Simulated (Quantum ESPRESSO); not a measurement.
# Near-edge structure at the B K edge of BRh (P6_3/mmc), part 4 of 5

What does one-electron theory with a core hole give for the B K edge of BRh (P6_3/mmc)?

Quantum ESPRESSO 7.5; X-ray absorption near-edge structure, plane-wave PAW PBEsol, one-electron final states by a Lanczos continued fraction.

So far. Step 8 (Spectrum with XCH, B atom 3): Main maxima below 24 eV (height): 0.5 eV (1.75), 2.0 eV (1.69), 5.0 eV (1.71), 9.8 eV (1.47), 11.2 eV (1.34) and 15.5 eV (0.58).  Step 8 (Spectrum with XCH, B atom 3): The total-energy difference is 193.50 eV. One term is added: -5.59 eV, since the hole is spin-paired here and a spin-polarised one costs that much less in the free atom (computed apart). The photon energy is then 187.91 eV.

## (11) Supercell with FCH, B atom 3

Level of this step: plane-wave PAW DFT, PBEsol, scalar-relativistic, self-consistent field (Quantum ESPRESSO).

The holes are 5.3 Å apart. The excited electron is left out and a uniform background balances the charge.

Changed against the first core-hole run: core hole to FCH.

scf.in reads:

```
&control
   calculation='scf', prefix='x', pseudo_dir='../pp', outdir='tmp', tprnfor=.true.
/
&system
   ibrav=0, nat=12, ntyp=3, nbnd=74
   ecutwfc=56, ecutrho=400
   occupations='smearing', smearing='mv', degauss=0.015
   tot_charge=1
/
&electrons
   conv_thr=1.2e-07, electron_maxstep=120
   mixing_beta=0.5
/
ATOMIC_SPECIES
Rh 1.0 Rh.pbesol-spn-kjpaw.UPF
B0 1.0 B.pbesol-n-kjpaw-1sch.UPF
B 1.0 B.pbesol-n-kjpaw.UPF
CELL_PARAMETERS angstrom
  3.37707028 0.00000000 4.09568486
  -1.68853514 2.92462865 4.09568486
  -1.68853514 -2.92462865 4.09568486
ATOMIC_POSITIONS crystal
Rh   0.08333333 0.41666667 0.75000000
Rh   0.41666667 0.75000000 0.08333333
Rh   0.75000000 0.08333333 0.41666667
Rh   0.58333333 0.25000000 0.91666667
Rh   0.91666667 0.58333333 0.25000000
Rh   0.25000000 0.91666667 0.58333333
B0   0.16666667 0.16666667 0.16666667
B    0.50000000 0.50000000 0.50000000
B    0.83333333 0.83333333 0.83333333
B    0.00000000 0.00000000 0.00000000
B    0.33333333 0.33333333 0.33333333
B    0.66666667 0.66666667 0.66666667
K_POINTS automatic
6 6 6 0 0 0
```

Started as:

```bash
> OMP_NUM_THREADS=1 mpirun --oversubscribe --bind-to none -np 4 pw.x -nk 4 -in scf.in > scf.out
```

What it wrote:

```text
     [... banner and references ...]
[banner, memory and clock lines left out]
using ibrav=0 with symmetry is DISCOURAGED, use correct ibrav instead

     G-vector sticks info

     bravais-lattice index     =            0
     lattice parameter (alat)  =      10.0314  a.u.
     unit-cell volume          =     818.9459 (a.u.)^3
     number of atoms/cell      =           12
     number of atomic types    =            3
     number of electrons       =       120.00
     number of Kohn-Sham states=           74
     kinetic-energy cutoff     =      56.0000  Ry
     charge density cutoff     =     400.0000  Ry
     scf convergence threshold =      1.2E-07
     mixing beta               =       0.5000
     number of iterations used =            8  plain     mixing
     Exchange-correlation= SLA  PW   PSX  PSC
                           (   1   4  10   8   0   0   0)

     celldm(1)=  10.031445  celldm(2)=   0.000000  celldm(3)=   0.000000
     celldm(4)=   0.000000  celldm(5)=   0.000000  celldm(6)=   0.000000

     crystal axes: (cart. coord. in units of alat)
               a(1) = (   0.636173   0.000000   0.771546 )
               a(2) = (  -0.318087   0.550942   0.771546 )
               a(3) = (  -0.318087  -0.550942   0.771546 )

     reciprocal axes: (cart. coord. in units 2 pi/alat)
               b(1) = (  1.047932 -0.000000  0.432033 )
               b(2) = ( -0.523966  0.907536  0.432033 )
               b(3) = ( -0.523966 -0.907536  0.432033 )

     PseudoPot. #1 for Rh:     Pseudo is Projector augmented-wave + core cor, Zval = 17.0

     ../pp/B.pbesol-n-kjpaw-1sch.UPF
     Pseudo is Projector augmented-wave + core cor, Zval =  4.0
[...]
ethr =  1.74E-10,  avg # of iterations =  1.9

     negative rho (up, down):  4.645E-04 0.000E+00

     End of self-consistent calculation

          k = 0.0000 0.0000 0.0000 (  5737 PWs)   bands (ev):

   -59.6947 -59.6605 -59.6605 -59.6605 -59.6605 -59.6340 -27.7708 -27.7558
   -27.7558 -27.7481 -27.7481 -27.7474 -27.7046 -27.7046 -27.6608 -27.6397
   -27.5999 -27.5999 -27.5961 -27.3768 -27.3768 -27.3624 -27.3624 -27.2435
[...]
17.5252  17.5252  17.5651  17.5651  19.0855  20.0386  20.0807  20.3945
    20.5253  22.1591  22.1591  22.5895  22.5895  24.4386  24.6405  24.6405
    24.8310  25.7954

     [... bands of 39 further k-points ...]

     the Fermi energy is    19.3353 ev

!    total energy              =   -2863.57656586 Ry
     total all-electron energy =    -57668.649482 Ry
     estimated scf accuracy    <          3.8E-09 Ry
     smearing contrib. (-TS)   =      -0.00063071 Ry
     internal energy E=F+TS    =   -2863.57593515 Ry

     The total energy is F=E-TS. E is the sum of the following terms:
     one-electron contribution =    -374.48970176 Ry
     hartree contribution      =     273.20953349 Ry
     xc contribution           =    -194.06767972 Ry
     ewald contribution        =   -1090.17058542 Ry
     one-center paw contrib.   =   -1478.05750175 Ry

     convergence has been achieved in  11 iterations

     negative rho (up, down):  4.645E-04 0.000E+00

     Forces acting on atoms (cartesian axes, Ry/au):

     atom    1 type  1   force =     0.00034015   -0.01944462    0.00612623
     atom    2 type  1   force =    -0.01700960    0.00942773    0.00612623
     atom    3 type  1   force =     0.01666946    0.01001688    0.00612623
[...]
atom   11 type  3   force =    -0.00000000   -0.00000000    0.00223982
     atom   12 type  3   force =     0.00000000    0.00000000   -0.00000000

     Total force =     0.050057     Total SCF correction =     0.000629

     XML data file, charge density, pseudopotentials, collected wavefunctions
```

The job ended after 61 s (4 MPI ranks of Intel Xeon 6975P-C (Granite Rapids), shared host; peak memory 0.29 GiB; 4.1 min of CPU time).

Energy with the hole: -784621.948 eV, cores included.

## (12) Spectrum with FCH, B atom 3

Changed against the first core-hole run: core hole to FCH.

xspectra.in reads:

```
&input_xspectra
   calculation='xanes_dipole', edge='K'
   prefix='x', outdir='tmp', xiabs=2, xe0=19.3353
   xonly_plot=.false., x_save_file='xanes.sav'
   xniter=3000, xcheck_conv=20, xerror=0.005
   xcoordcrys=.false., xepsilon(1)=1, xepsilon(2)=0, xepsilon(3)=0
/
&plot
   xnepoint=413, xemin=-10, xemax=45, terminator=.true., cut_occ_states=.true.
   xgamma=0.4
/
&pseudos
   filecore='../B.wfc'
/
&cut_occ
   cut_desmooth=0.1, cut_stepl=0.05, cut_stepu=0.05, cut_ierror=1e-5
/
6 6 6 0 0 0
```

Started as:

```bash
> OMP_NUM_THREADS=1 mpirun --oversubscribe --bind-to none -np 4 xspectra.x -nk 4 -in xspectra.in > xspectra.out
```

What it wrote:

```text
     [... banner and references ...]
Reading input_file

     calculation: xanes_dipole

     xepsilon  [cartesian coordinates]:   1.000000   0.000000   0.000000

     xonly_plot: FALSE
        => complete calculation: Lanczos + spectrum plot

     filecore (core-wavefunction file): ../B.wfc

     main plot parameters:
        cut_occ_states: TRUE
        gamma_mode:  constant
        -> using xgamma [eV]:  0.40
        xemin [eV]: -10.00
        xemax [eV]:  45.00
        xnepoint:  413
        xe0 [eV]:  19.335300 (energy zero read in input file)

[...]
Results of STEP 1 successfully written in x_save_file
     x_save_file name:
     ->  xanes.sav
     x_save_file version:  2

     ... End STEP 1 ...

     ... Begin STEP 2 ...

     The spectrum is calculated using the following parameters:
        xe0 [eV]:   19.3353
        the occupied states are elimintate from the spectrum
        xemin [eV]: -10.00
        xemax [eV]:  45.00
        xnepoint:  413
        constant broadening parameter [eV]:    0.400
        Core level energy [eV]:  -188.0
         (from electron binding energy of neutral atoms in X-ray data booklet)

     Cross-section successfully written in xanes.dat

     ... End STEP 2 ...

                                END JOB XSpectra
```

The job ended after 3.6 min (4 MPI ranks; peak memory 0.2 GiB).

| E (eV) | first run | this run |
| --- | --- | --- |
| -2.0 | 0.10 | 0.09 |
| -1.0 | 0.23 | 0.17 |
| 0.0 | 1.16 | 0.76 |
| 1.0 | 1.58 | 1.82 |
| 2.0 | 1.69 | 1.51 |
| 3.0 | 1.37 | 1.54 |
| 4.0 | 1.39 | 1.26 |
| 5.0 | 1.71 | 1.57 |
| 6.0 | 1.40 | 1.61 |
| 7.0 | 1.00 | 1.21 |
| 8.0 | 0.71 | 0.79 |
| 9.0 | 1.15 | 0.81 |
| 10.0 | 1.40 | 1.37 |
| 11.0 | 1.28 | 1.22 |
| 12.0 | 1.04 | 1.27 |
| 13.0 | 0.51 | 0.71 |
| 14.0 | 0.41 | 0.38 |
| 15.0 | 0.53 | 0.44 |
| 16.0 | 0.56 | 0.57 |
| 17.0 | 0.46 | 0.51 |
| 18.0 | 0.36 | 0.40 |
| 19.0 | 0.40 | 0.36 |
| 20.0 | 0.52 | 0.46 |
| 21.0 | 0.49 | 0.46 |
| 22.0 | 0.57 | 0.54 |
| 23.0 | 0.55 | 0.54 |
| 24.0 | 0.56 | 0.55 |
| 25.0 | 0.65 | 0.62 |
| 26.0 | 0.59 | 0.64 |
| 27.0 | 0.64 | 0.58 |
| 28.0 | 0.62 | 0.63 |
| 29.0 | 0.62 | 0.61 |
| 30.0 | 0.65 | 0.62 |
| 31.0 | 0.61 | 0.64 |
| 32.0 | 0.57 | 0.53 |

Against the first run the r.m.s. difference is 16 %. A shift of +0.4 eV leaves 5 %. The highest intensity below 16 eV goes from 0.5 eV (1.75) to 0.9 eV (1.83).

The photon energy of the zero moves by -0.25 eV.

## (13) Reference energy of the cell

The cell and mesh change for the next run, so it gets a reference energy of its own.

scf.in reads:

```
&control
   calculation='scf', prefix='x', pseudo_dir='../pp', outdir='tmp', tprnfor=.true.
/
&system
   ibrav=0, nat=4, ntyp=2, nbnd=24
   ecutwfc=56, ecutrho=400
   occupations='smearing', smearing='mv', degauss=0.015
/
&electrons
   conv_thr=4.0e-08, electron_maxstep=120
   mixing_beta=0.5
/
ATOMIC_SPECIES
Rh 1.0 Rh.pbesol-spn-kjpaw.UPF
B 1.0 B.pbesol-n-kjpaw.UPF
CELL_PARAMETERS angstrom
  3.37707028 0.00000000 0.00000000
  -1.68853514 2.92462865 0.00000000
  0.00000000 0.00000000 4.09568486
ATOMIC_POSITIONS crystal
Rh   0.33333333 0.66666667 0.25000000
Rh   0.66666667 0.33333333 0.75000000
B    0.00000000 0.00000000 0.50000000
B    0.00000000 0.00000000 0.00000000
K_POINTS automatic
9 9 6 0 0 0
```

Started as:

```bash
> OMP_NUM_THREADS=1 mpirun --oversubscribe --bind-to none -np 4 pw.x -nk 4 -in scf.in > scf.out
```

What it wrote:

```text
     [... banner and references ...]
[banner, memory and clock lines left out]
using ibrav=0 with symmetry is DISCOURAGED, use correct ibrav instead

     G-vector sticks info

     bravais-lattice index     =            0
     lattice parameter (alat)  =       6.3817  a.u.
     unit-cell volume          =     272.9820 (a.u.)^3
     number of atoms/cell      =            4
     number of atomic types    =            2
[...]
convergence has been achieved in   7 iterations

     Forces acting on atoms (cartesian axes, Ry/au):

     atom    1 type  1   force =    -0.00000000   -0.00000000    0.00000000
     atom    2 type  1   force =    -0.00000000   -0.00000000   -0.00000000
     atom    3 type  2   force =     0.00000000   -0.00000000    0.00000000
     atom    4 type  2   force =     0.00000000   -0.00000000    0.00000000

     Total force =     0.000000     Total SCF correction =     0.000000

     XML data file, charge density, pseudopotentials, collected wavefunctions
[key lines of the parts left out:]
!    total energy              =    -953.35326893 Ry
the Fermi energy is    19.5088 ev
```

Elapsed: 6.3 s, on 4 MPI ranks; peak memory 0.1 GiB.

## (14) Cell with XCH, B atom 3

A smaller cell brings the holes closer; here they are 3.4 Å apart.

Changed against the first core-hole run: supercell atoms from 12 to 4.

Edit scf.in of step 13 so:

```diff
@@ -4,3 +4,3 @@
 &system
-   ibrav=0, nat=4, ntyp=2, nbnd=24
+   ibrav=0, nat=4, ntyp=3, nbnd=25
    ecutwfc=56, ecutrho=400
@@ -14,2 +14,3 @@
 Rh 1.0 Rh.pbesol-spn-kjpaw.UPF
+B0 1.0 B.pbesol-n-kjpaw-1sch.UPF
 B 1.0 B.pbesol-n-kjpaw.UPF
@@ -22,3 +23,3 @@
 Rh   0.66666667 0.33333333 0.75000000
-B    0.00000000 0.00000000 0.50000000
+B0   0.00000000 0.00000000 0.50000000
 B    0.00000000 0.00000000 0.00000000
```

What it wrote:

```text
     [... banner and references ...]
[banner, memory and clock lines left out]
using ibrav=0 with symmetry is DISCOURAGED, use correct ibrav instead

     G-vector sticks info

     bravais-lattice index     =            0
     lattice parameter (alat)  =       6.3817  a.u.
     unit-cell volume          =     272.9820 (a.u.)^3
     number of atoms/cell      =            4
     number of atomic types    =            3
[...]
negative rho (up, down):  6.035E-04 0.000E+00

     Forces acting on atoms (cartesian axes, Ry/au):

     atom    1 type  1   force =     0.00000000   -0.00000000   -0.04149182
     atom    2 type  1   force =     0.00000000    0.00000000    0.04149182
     atom    3 type  2   force =    -0.00000000    0.00000000    0.00000000
     atom    4 type  3   force =     0.00000000    0.00000000    0.00000000

     Total force =     0.058678     Total SCF correction =     0.001465

     XML data file, charge density, pseudopotentials, collected wavefunctions
[key lines of the parts left out:]
!    total energy              =    -955.42762454 Ry
the Fermi energy is    20.0255 ev
convergence has been achieved in  10 iterations
```

Wall time 10 s (4 MPI ranks); peak memory 0.11 GiB.

## (15) Spectrum with XCH, B atom 3

Changed against the first core-hole run: supercell atoms from 12 to 4.

Edit xspectra.in of step 12 so:

```diff
@@ -2,3 +2,3 @@
    calculation='xanes_dipole', edge='K'
-   prefix='x', outdir='tmp', xiabs=2, xe0=19.3353
+   prefix='x', outdir='tmp', xiabs=2, xe0=20.0255
    xonly_plot=.false., x_save_file='xanes.sav'
@@ -17,2 +17,2 @@
 /
-6 6 6 0 0 0
+10 10 7 0 0 0
```

Started as:

```bash
> OMP_NUM_THREADS=1 mpirun --oversubscribe --bind-to none -np 4 xspectra.x -nk 4 -in xspectra.in > xspectra.out
```

What it wrote:

```text
     [... banner and references ...]
Reading input_file

     calculation: xanes_dipole

     xepsilon  [cartesian coordinates]:   1.000000   0.000000   0.000000

     xonly_plot: FALSE
        => complete calculation: Lanczos + spectrum plot

     filecore (core-wavefunction file): ../B.wfc

     main plot parameters:
        cut_occ_states: TRUE
        gamma_mode:  constant
        -> using xgamma [eV]:  0.40
        xemin [eV]: -10.00
        xemax [eV]:  45.00
        xnepoint:  413
        xe0 [eV]:  20.025500 (energy zero read in input file)

[...]
Results of STEP 1 successfully written in x_save_file
     x_save_file name:
     ->  xanes.sav
     x_save_file version:  2

     ... End STEP 1 ...

     ... Begin STEP 2 ...

     The spectrum is calculated using the following parameters:
        xe0 [eV]:   20.0255
        the occupied states are elimintate from the spectrum
        xemin [eV]: -10.00
        xemax [eV]:  45.00
        xnepoint:  413
        constant broadening parameter [eV]:    0.400
        Core level energy [eV]:  -188.0
         (from electron binding energy of neutral atoms in X-ray data booklet)

     Cross-section successfully written in xanes.dat

     ... End STEP 2 ...

                                END JOB XSpectra
```

It took 67 s on 4 MPI ranks; peak memory 0.11 GiB; 4.4 min of CPU time.

These settings depart from the first run's and aren't meant as converged.

The scaled spectrum changes by 33 % r.m.s. Another feature, at 9.1 eV (2.30), becomes the highest below 16 eV; the one at 0.5 eV (1.75) is now at 1.6 eV (1.93).

| E (eV) | first run | this run |
| --- | --- | --- |
| -2.0 | 0.10 | 0.10 |
| -0.5 | 0.44 | 0.41 |
| 1.0 | 1.58 | 1.65 |
| 2.5 | 1.56 | 1.44 |
| 4.0 | 1.39 | 1.24 |
| 5.5 | 1.64 | 1.21 |
| 7.0 | 1.00 | 1.24 |
| 8.5 | 0.85 | 2.05 |
| 10.0 | 1.40 | 1.14 |
| 11.5 | 1.29 | 0.86 |
| 13.0 | 0.51 | 0.37 |
| 14.5 | 0.46 | 0.52 |
| 16.0 | 0.56 | 0.50 |
| 17.5 | 0.40 | 0.36 |
| 19.0 | 0.40 | 0.44 |
| 20.5 | 0.46 | 0.58 |
| 22.0 | 0.57 | 0.54 |
| 23.5 | 0.56 | 0.60 |
| 25.0 | 0.65 | 0.71 |
| 26.5 | 0.59 | 0.74 |
| 28.0 | 0.62 | 0.71 |
| 29.5 | 0.63 | 0.66 |
| 31.0 | 0.61 | 0.51 |

## (16) Supercell without a hole, the energy reference

The cell, mesh and cutoff change for the next run, so it gets a reference energy of its own.

scf.in reads:

```
&control
   calculation='scf', prefix='x', pseudo_dir='../pp', outdir='tmp', tprnfor=.true.
/
&system
   ibrav=0, nat=12, ntyp=2, nbnd=74
   ecutwfc=75, ecutrho=600
   occupations='smearing', smearing='mv', degauss=0.015
/
&electrons
   conv_thr=1.2e-07, electron_maxstep=120
   mixing_beta=0.5
/
ATOMIC_SPECIES
Rh 1.0 Rh.pbesol-spn-kjpaw.UPF
B 1.0 B.pbesol-n-kjpaw.UPF
CELL_PARAMETERS angstrom
  3.37707028 0.00000000 4.09568486
  -1.68853514 2.92462865 4.09568486
  -1.68853514 -2.92462865 4.09568486
ATOMIC_POSITIONS crystal
Rh   0.08333333 0.41666667 0.75000000
Rh   0.41666667 0.75000000 0.08333333
Rh   0.75000000 0.08333333 0.41666667
Rh   0.58333333 0.25000000 0.91666667
Rh   0.91666667 0.58333333 0.25000000
Rh   0.25000000 0.91666667 0.58333333
B    0.16666667 0.16666667 0.16666667
B    0.50000000 0.50000000 0.50000000
B    0.83333333 0.83333333 0.83333333
B    0.00000000 0.00000000 0.00000000
B    0.33333333 0.33333333 0.33333333
B    0.66666667 0.66666667 0.66666667
K_POINTS automatic
6 6 6 0 0 0
```

Started as:

```bash
> OMP_NUM_THREADS=1 mpirun --oversubscribe --bind-to none -np 4 pw.x -nk 4 -in scf.in > scf.out
```

What it wrote:

```text
     [... banner and references ...]
[banner, memory and clock lines left out]
Found identity + (  0.3333  0.3333  0.3333) symmetry
     This is a supercell, fractional translations are disabled
     using ibrav=0 with symmetry is DISCOURAGED, use correct ibrav instead

     G-vector sticks info

     bravais-lattice index     =            0
     lattice parameter (alat)  =      10.0314  a.u.
     unit-cell volume          =     818.9459 (a.u.)^3
[...]
atom    3 type  1   force =    -0.00010983   -0.00003067    0.00008756
[...]
atom   11 type  2   force =     0.00000000   -0.00000000    0.00000235
     atom   12 type  2   force =    -0.00000000   -0.00000000   -0.00000235

     Total force =     0.000352     Total SCF correction =     0.001866
     SCF correction compared to forces is large: reduce conv_thr to get better values

     XML data file, charge density, pseudopotentials, collected wavefunctions
[key lines of the parts left out:]
!    total energy              =   -2860.07545268 Ry
the Fermi energy is    19.4863 ev
convergence has been achieved in   7 iterations
```

Wall time 73 s (4 MPI ranks); peak memory 0.46 GiB.

Reference energy: -784796.097 eV with the cores included.

[end of part 4 of 5]

[Banner, clock and machine lines of the logs are left out without a mark of their own.]

[Logs are printed without paths, hosts, clocks, repeated set-up lines and the standing remarks that a program may print on its own settings, such as how far it seeks lower states.]

[Hosts, paths, dates, database ids (printed as entryN), source tags and the programs' standing remarks are cut or masked in the printed files.]

[Lists of maxima count a maximum above −3 eV only where it reaches 4 % of the highest in the window and stands out from its surroundings by 2 % of it (1.5 % where it reaches 55 %); shoulders and weaker maxima are passed over, and of the rest the first, up to two pre-edge ones and the few strongest are named.]
